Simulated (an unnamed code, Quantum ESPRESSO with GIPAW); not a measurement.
**Shieldings and field gradients in BN**

Aim: the magnetic shielding tensor of every site in BN and the field gradients at its nuclei.

Calculated with Quantum ESPRESSO with GIPAW 8.0dev (patched build); DFT, PBE, plane-wave PAW (pslibrary 1.0.0 recipes), scalar-relativistic, GIPAW; a patched development version of the program.

### Step 1. Set-up

It takes space group R3m (No. 160, trigonal). Conventional cell: a = 2.512 Å, b = 2.512 Å, c = 12.536 Å, α = 90.00°, β = 90.00°, γ = 120.00°. Nearest to N lie 3 B at 1.45 Å. Nearest to B lie 3 N at 1.45 Å. Farther neighbours and most contacts between anions are not listed.

The cell is a computed entry of the Materials Project; it need not be the form that is stable at ambient conditions.

This structure had its atoms and cell relaxed beforehand (DFT, PBE, plane-wave PAW, default files (PAW set soft_2), scalar-relativistic, the unnamed code), starting from the database entry, since shieldings follow bond lengths closely.

### Step 2. The SCF step

GIPAW is a response on top of the ground state, so the wavefunctions come first. Their errors pass straight into the induced current, hence the tight threshold. No empty states are asked for: the response is solved without them. The mesh has a spacing of 0.30 Å⁻¹ at most. The PAW files were made with ld1.x from the pslibrary 1.0.0 recipes, with GIPAW reconstruction switched on.

scf.in reads:

```
&control
  calculation = 'scf'
  prefix = 'x'
  outdir = './tmp/'
  pseudo_dir = './'
/
&system
  ibrav = 0
  nat = 2
  ntyp = 2
  ecutwfc = 55
  ecutrho = 340
  nbnd = 4
/
&electrons
  conv_thr = 1.0d-10
  mixing_beta = 0.7
  electron_maxstep = 100
/
ATOMIC_SPECIES
  N 14.007 N.pbe-n-kjpaw_psl.1.0.0-gipaw.UPF
  B 10.810 B.pbe-n-kjpaw_psl.1.0.0-gipaw.UPF
CELL_PARAMETERS angstrom
  1.25607505 0.72519527 4.17855358
  -1.25607505 0.72519527 4.17855358
  0.00000000 -1.45039054 4.17855358
ATOMIC_POSITIONS crystal
  N 0.66712538 0.66712538 0.66712538
  B 0.00044162 0.00044162 0.00044162
K_POINTS automatic
  10 10 10 0 0 0
```

Started as:

```sh
mpirun -np 2 pw.x -nk 2 -in scf.in > scf.out
```

What it wrote:

```text
using ibrav=0 with symmetry is DISCOURAGED, use correct ibrav instead

     bravais-lattice index     =            0
     lattice parameter (alat)  =       8.3585  a.u.
     unit-cell volume          =     154.1148 (a.u.)^3
     number of atoms/cell      =            2
     number of atomic types    =            2
     number of electrons       =         8.00
     number of Kohn-Sham states=            4
     kinetic-energy cutoff     =      55.0000  Ry
     charge density cutoff     =     340.0000  Ry
     scf convergence threshold =      1.0E-10
     mixing beta               =       0.7000
     number of iterations used =            8  plain     mixing
     Exchange-correlation= SLA-PW-PBX-PBC
                           (   1   4   3   4   0   0   0)
[...]
N                 5.00    14.00700     N ( 1.00)
     B                 3.00    10.81000     B ( 1.00)

      6 Sym. Ops. (no inversion) found
[...]
number of k points=   116

     Number of k-points >= 100: set verbosity='high' to print them.

     Dense  grid:    16271 G-vectors     FFT dimensions: (  50,  50,  50)

     Smooth grid:     8509 G-vectors     FFT dimensions: (  40,  40,  40)

     Check: negative core charge=   -0.000005

     Initial potential from superposition of free atoms

     starting charge       7.9997, renormalised to       8.0000
     Starting wfcs are    8 randomized atomic wfcs

     Self-consistent Calculation

     iteration #  1     ecut=    55.00 Ry     beta= 0.70
     Davidson diagonalization with overlap
     ethr =  1.00E-02,  avg # of iterations =  2.0

     total energy              =     -39.71578040 Ry
     estimated scf accuracy    <       0.41511528 Ry

     iteration #  2     ecut=    55.00 Ry     beta= 0.70
     Davidson diagonalization with overlap
     ethr =  5.19E-03,  avg # of iterations =  2.7

     total energy              =     -39.83802333 Ry
     estimated scf accuracy    <       0.18185961 Ry

     iteration #  3     ecut=    55.00 Ry     beta= 0.70
     Davidson diagonalization with overlap
     ethr =  2.27E-03,  avg # of iterations =  2.0

     total energy              =     -39.86073278 Ry
     estimated scf accuracy    <       0.00433354 Ry

[...]
negative rho (up, down):  7.357E-06 0.000E+00

[...]
negative rho (up, down):  2.750E-07 0.000E+00

[...]
total energy              =     -39.86417944 Ry
[...]
iteration # 17     ecut=    55.00 Ry     beta= 0.70
     Davidson diagonalization with overlap
     ethr =  3.79E-12,  avg # of iterations =  3.8

     total energy              =     -39.86417944 Ry
     estimated scf accuracy    <          1.5E-09 Ry

     iteration # 18     ecut=    55.00 Ry     beta= 0.70
     Davidson diagonalization with overlap
     ethr =  3.79E-12,  avg # of iterations =  2.9

     End of self-consistent calculation
     [one-electron energies left out]

!    total energy              =     -39.86417944 Ry
     total all-electron energy =      -159.402317 Ry
     estimated scf accuracy    <          3.1E-11 Ry

     The total energy is the sum of the following terms:
     one-electron contribution =     -17.56051399 Ry
     hartree contribution      =      12.49241999 Ry
     xc contribution           =      -8.80914724 Ry
     ewald contribution        =     -12.80733811 Ry
     one-center paw contrib.   =     -13.17960009 Ry

     convergence has been achieved in  18 iterations
[...]
JOB DONE.
```

It converged in 18 cycles to an estimated accuracy of 3e-11 Ry, on 116 irreducible k-points.

### Step 3. Shieldings

The job finds the current that a weak uniform field induces (applied as a long wave, q_gipaw) and the field that this current makes at each nucleus. On atoms with p or d valence electrons much of the paramagnetic part arises close to the nucleus, where the PAW partial waves rebuild the true states. pawproj makes the reconstruction use the PAW data sets' own projectors.

nmr.in reads:

```
&inputgipaw
  job = 'nmr'
  prefix = 'x'
  tmp_dir = './tmp/'
  restart_mode = 'from_scratch'
  verbosity = 'low'
  q_gipaw = 0.01
  spline_ps = .true.
  conv_threshold = 1.0d-14
  use_nmr_macroscopic_shape = .true.
  pawproj(1) = .true.
  pawproj(2) = .true.
/
```

Started as:

```sh
mpirun -np 2 gipaw.x -nk 2 -in nmr.in > nmr.out
```

What it wrote:

```text
[banner, memory and clock lines left out]
[a note of our patched build left out]

     Parallelizing q-star over 1 images

     IMPORTANT: XC functional enforced from input :
     Exchange-correlation= PBE
                           (   1   4   3   4   0   0   0)
     Any further DFT definition will be discarded
     Please, verify this is what you really want

     Check: negative core charge=   -0.000005
[...]
WARNING: some symmetry operations do not permute x, y and z, so the susceptibility and the shape term are
     wrong: all shieldings move alike (in wurtzite BN nosym gave 13 and 6 ppm more at 3 and 6 points an axis).
     Run pw.x with nosym, and raise the mesh until the susceptibility stays

     alpha_pv=     35.0249 eV

     spline_ps is .false., expect some extrapolation errors

     q-space interpolation up to    66.00 Rydberg

     GIPAW job: nmr
     NMR macroscopic correction: yes
             0.6667          0.0000          0.0000
             0.0000          0.6667          0.0000
             0.0000          0.0000          0.6667
[...]
Computing the magnetic susceptibility     isolve=0    ethr=  0.1000E-13
     Starting from scratch
     k-point #    1 of    58      pool #  1
[...]
End of magnetic susceptibility calculation

     f-sum rule (1st term):
            -7.7969         -0.0000         -0.0000
            -0.0000         -7.7969          0.0000
             0.0000          0.0000         -7.7921

     f-sum rule (2nd term):
            -0.1090         -0.0000          0.0000
             0.0000         -0.1090          0.0000
            -0.0000          0.0000         -0.1136

     f-sum rule (should be    -7.9053):
            -7.9059         -0.0000         -0.0000
            -0.0000         -7.9059          0.0000
             0.0000          0.0000         -7.9057

[... susceptibilities left out ...]
     Contributions to the NMR chemical shifts: -------------------------------

     Macroscopic shape contribution in ppm:                    7.34
             6.1665         -0.0000         -0.0000
            -0.0000          6.1665          0.0000
            -0.0000          0.0000          9.6999

     Core contribution in ppm:

     Atom  1  N   pos: (  0.000000  0.000000  1.890717)  core sigma:         235.78
     Atom  2  B   pos: ( -0.000000  0.000000  0.001252)  core sigma:         165.26

     Bare contribution in ppm:

     Atom  1  N   pos: (  0.000000  0.000000  1.890717)  bare sigma:           2.08
[...]
Atom  2  B   pos: ( -0.000000  0.000000  0.001252)  bare sigma:         -62.99
[...]
Diamagnetic contribution in ppm:

     Atom  1  N   pos: (  0.000000  0.000000  1.890717)  dia sigma:           7.20
[...]
Atom  2  B   pos: ( -0.000000  0.000000  0.001252)  dia sigma:           3.39
[...]
Paramagnetic contribution in ppm:

     Atom  1  N   pos: (  0.000000  0.000000  1.890717)  para sigma:         -85.05
[...]
Atom  2  B   pos: ( -0.000000  0.000000  0.001252)  para sigma:         -42.21
[...]
Paramagnetic US occ-occ contribution in ppm:

     Atom  1  N   pos: (  0.000000  0.000000  1.890717)  para_oo sigma:          -0.41
[...]
Atom  2  B   pos: ( -0.000000  0.000000  0.001252)  para_oo sigma:          -0.29
[...]
Paramagnetic US L_R Q_R contribution in ppm:

     Atom  1  N   pos: (  0.000000  0.000000  1.890717)  para_lq sigma:         -49.41
[...]
Atom  2  B   pos: ( -0.000000  0.000000  0.001252)  para_lq sigma:          -3.64
[...]
Total NMR chemical shifts in ppm: ---------------------------------------
     (adopting the Simpson convention for anisotropy and asymmetry)-----------

     Atom  1  N   pos: (  0.000000  0.000000  1.890717)  Total sigma:         117.53
            45.2954          0.0000         -0.0000
            -0.0000         45.2954          0.0000
            -0.0000          0.0000        262.0034

     N       1    anisotropy:    216.71    eta:    0.0000
[...]
Atom  2  B   pos: ( -0.000000  0.000000  0.001252)  Total sigma:          66.87
            53.9233         -0.0000         -0.0000
            -0.0000         53.9233          0.0000
            -0.0000         -0.0000         92.7742

     B       2    anisotropy:     38.85    eta:    0.0000
[...]
```

The f-sum rule is met to 6.0e-4 of 7.9 (0.008 %). Converged shieldings require that this miss be small, but a small miss does not prove them. gipaw.x warns that with these symmetry operations the susceptibility and the shape term are unreliable; the other terms are not touched.

From the symmetric part of each tensor, with principal values σ11 ≤ σ22 ≤ σ33: σ_iso is their mean, the span is σ33 − σ11 and the skew 3(σ_iso − σ22)/span. (gipaw.x prints an anisotropy in another convention.)

```csv
site,atom no.,atoms in cell,σ_iso (ppm),span (ppm),skew
N,1,1,110.2,213.2,1.00
B,2,1,59.5,35.3,1.00
```

The printed totals hold a macroscopic shape term of 7.3 ppm, which is taken off the shieldings here and below (some reference lines add a sphere's term back, as they say). It is the term of a spherical sample, from the valence susceptibility, a rough estimate, since the susceptibility converges slowly and lacks part of the PAW terms, above all in hexagonal and trigonal cells. Differences within the crystal don't depend on it, but shieldings of different compounds can't be compared to better than a few ppm without it.

An axis of order three or more runs through N and B, so two principal values coincide and the skew is ±1. In this run the largest span is that of N (site symmetry 3m), with principal values 39.1, 39.1 and 252.3 ppm.

### Step 4. Field gradients

11B and 14N have a quadrupole moment, which couples to the field gradient and broadens the lines. The gradient is a property of the ground-state density and needs no response; it is taken from a second code that counts the whole PAW charge. C_Q = eQV_zz/h, with Q = 0.04059 barn for 11B, 0.02044 barn for 14N.

This step: DFT, PBE, plane-wave PAW, default files (PAW set soft_2), scalar-relativistic, field gradients (unnamed code), on the same atoms.

input.yaml reads:

```yaml
crystal:
  lattice:
    - [1.2560750541, 0.7251952706, 4.1785535786]
    - [-1.2560750541, 0.7251952706, 4.1785535786]
    - [0.0, -1.4503905413, 4.1785535786]
  atoms:
    - { symbol: "N", position: [0.6671253791, 0.6671253791, 0.6671253791] }
    - { symbol: B, position: [0.0004416209, 0.0004416209, 0.0004416209] }
kpoints:
  mp_grid: { grid: [10, 10, 10] }
scf:
  occupations: { method: fixed }
hamiltonian:
  xc: pbe
output:
  forces: false
  stress: false
  efg: { quadrupole_moments_barn: { "N": 0.02044, B: 0.04059 } }
  write_density: true
  write_potential: true
  elf: true
  volumetric_format: npy
```

Started as:

```sh
dft run input.yaml --threads 2 --pin off --max-ram 4096MiB --backend cpu --events-out ev --progress --plain --runs-dir out
```

What it wrote:

```text
[... set-up, SCF cycles and energies left out ...]
--- PAW observables at the nuclei: V_zz in 10²¹ V/m², potentials from the cell's mean, atoms counted from 1 ---
  atom   1  N  V_zz =    -0.311701   η = 0.0000   by run symmetry: allowed   C_q = -0.1541 MHz
  atom   2  B  V_zz =    +2.776508   η = 0.0000   by run symmetry: allowed   C_q = +2.7250 MHz
--- Band table (eV; the first three rows and the last of 116) ---
  k-point 0: bands = ["-15.0857", "-2.3489", "1.1948", "1.1948", "6.9328", "14.0867", "14.0867", "14.8932"]
  k-point 1: bands = ["-14.8942", "-2.1058", "0.4053", "0.8361", "7.2973", "13.9526", "14.3479", "14.9187"]
  k-point 2: bands = ["-14.3359", "-1.4672", "-1.3875", "0.0260", "8.2834", "12.8365", "13.6673", "17.0998"]
  k-point 115: bands = ["-15.0456", "-2.9437", "1.1941", "1.1941", "10.2836", "12.5911", "14.0772", "14.0772"]

[the lines on potentials at the nuclei are left out]
```

Elapsed: 1.7 s, on 2 threads; peak memory 0.29 GiB; 3.3 s of CPU time.

gipaw.x (job efg) gives them too; on PAW files it lacks the augmentation charge of neighbouring atoms. V_zz in 10²¹ V/m²:

```csv
site,unnamed code,gipaw.x,"η_Q, first","η_Q, second"
N,-0.312,0.152,0.00,0.00
B,2.777,3.212,0.00,0.00
```

Among gradients over 0.05 the ratio is farthest from one on N, even in sign; the first column is used below.

Among nuclei of half-integer spin the second-order effect is largest for 11B on B (spin 3/2, C_Q 2.73 MHz): at 9.4 T it moves the centre of gravity of the MAS line by -11 ppm from δ_iso, and by a quarter of that at twice the field, by δ_Q = −(3/40)(C_Q/ν0)²(1 + η²/3)[I(I+1) − 3/4]/[I²(2I−1)²] × 10⁶ ppm with ν0 = 128.4 MHz.

### Step 5. NMR parameters by site

Covalently bonded atoms count as neighbours within 1.18 times the sum of their radii. Otherwise a cation's neighbours lie within 1.2 times its shortest bond (1.3 for large cations, each anion's radius taken off where they differ), and an anion's are the cations that count it.

```csv
site,atom no.,atoms in cell,surroundings,bonds (Å),σ_iso (ppm),C_Q (MHz),η_Q
N,1,1,bound to B3,1.450,110.2,-0.15,0.00
B,2,1,BN3,1.450,59.5,2.73,0.00
```

Simulated spectrum: 11B fast MAS, 11.7 T (159.9 MHz), central transition to second order, lines broadened by 0.5 ppm; the axis counts ppm from the isotropic position of B, as −Δσ; rigid lattice, with dipolar and J couplings and satellite transitions left out.

offset (ppm), intensity and a bar:
```
      0.0       0.00 
     -0.6       0.00 
     -1.3       0.01 
     -1.9       0.03 #
     -2.5       0.65 ####################
     -2.8       1.00 ##############################
     -3.2       0.70 #####################
     -3.8       0.47 ##############
     -4.4       0.40 ############
     -5.0       0.35 ###########
     -5.7       0.33 ##########
     -6.3       0.31 #########
     -6.9       0.30 #########
     -7.6       0.30 #########
     -8.2       0.30 #########
     -8.8       0.32 ##########
     -9.5       0.34 ##########
    -10.1       0.39 ############
    -10.7       0.51 ###############
    -11.2       0.77 #######################
    -11.3       0.67 ####################
    -12.0       0.08 ##
    -12.6       0.06 ##
    -13.2       0.05 ##
    -13.9       0.05 #
    -14.5       0.05 #
    -15.1       0.05 #
    -15.8       0.04 #
    -16.4       0.04 #
    -17.0       0.04 #
    -17.7       0.04 #
    -18.3       0.01 
    -18.9       0.00 
    -19.5       0.00 
    -20.2       0.00 
    -20.8       0.00
```

Most prominent maxima (ppm: height): -2.8: 1.00, -11.2: 0.77.

### Step 6. Other settings and structures

Each row names what was changed: the structure as given shows what the relaxation did; another functional shows how far the paramagnetic term hangs on the exchange-correlation form; another mesh tests the sampling of the zone; another cutoff tests the basis.

Changes of σ_iso (ppm) against the run above (PBE, cutoffs 55 and 340 Ry, mesh 10×10×10).

```csv
run,f-sum miss,N,B
structure as given,5.0e-4,-2.7,-1.0
PBEsol,6.0e-4,-1.6,+0.0
BLYP,6.0e-4,-2.3,-2.0
mesh 7×7×7 (coarse on purpose),0.0067,+0.0,+0.0
cutoffs 70 and 420 Ry,4.0e-4,-0.0,+0.3
```

The largest move is -2.7 ppm, on N, from structure as given.

### Step 7. Results

```yaml
11b_shielding_without_shape_term: 59.5 ppm
11b_size_of_c_q: 2.73 MHz
15n_shielding_without_shape_term: 110.2 ppm
14n_size_of_c_q: 0.15 MHz
```

In words: 11B has one site (BN3), with isotropic shielding 59.5 ppm (shape term left out) and C_Q 2.73 MHz. A shift needs a reference, δ = σ_ref − σ, fixed on measured compounds; for 11B of this kind at this level too few were at hand, or they scattered too widely about a line, so none is given. Going to cutoffs 70 and 420 Ry changes no isotropic shielding by more than 0.28 ppm, so the main run is converged in that respect. A finer mesh was not carried through on these files. The cheaper run with mesh 7×7×7 is off by 0.0031 ppm on B, and by 0.023 ppm at most. The largest change with the functional is 2.3 ppm in absolute shielding; part of that drops out once each functional has its own reference line. This build of gipaw.x prints that it is not audited and that its numbers are no references by themselves. It also reports spline_ps as false although the input sets it; why was not traced.

[Banner, clock, file and message-heading lines were taken out of the pw.x and gipaw.x logs.]

[Logs are printed without paths, hosts, clocks, repeated set-up lines and the standing remarks that a program may print on its own settings, such as how far it seeks lower states.]

[Hosts, paths, dates, database ids (printed as entryN), source tags and the programs' standing remarks are cut or masked in the printed files.]

[Where no reference line passes its bar on scatter, no shift is given, so a measured shift of this compound may stand uncompared.]
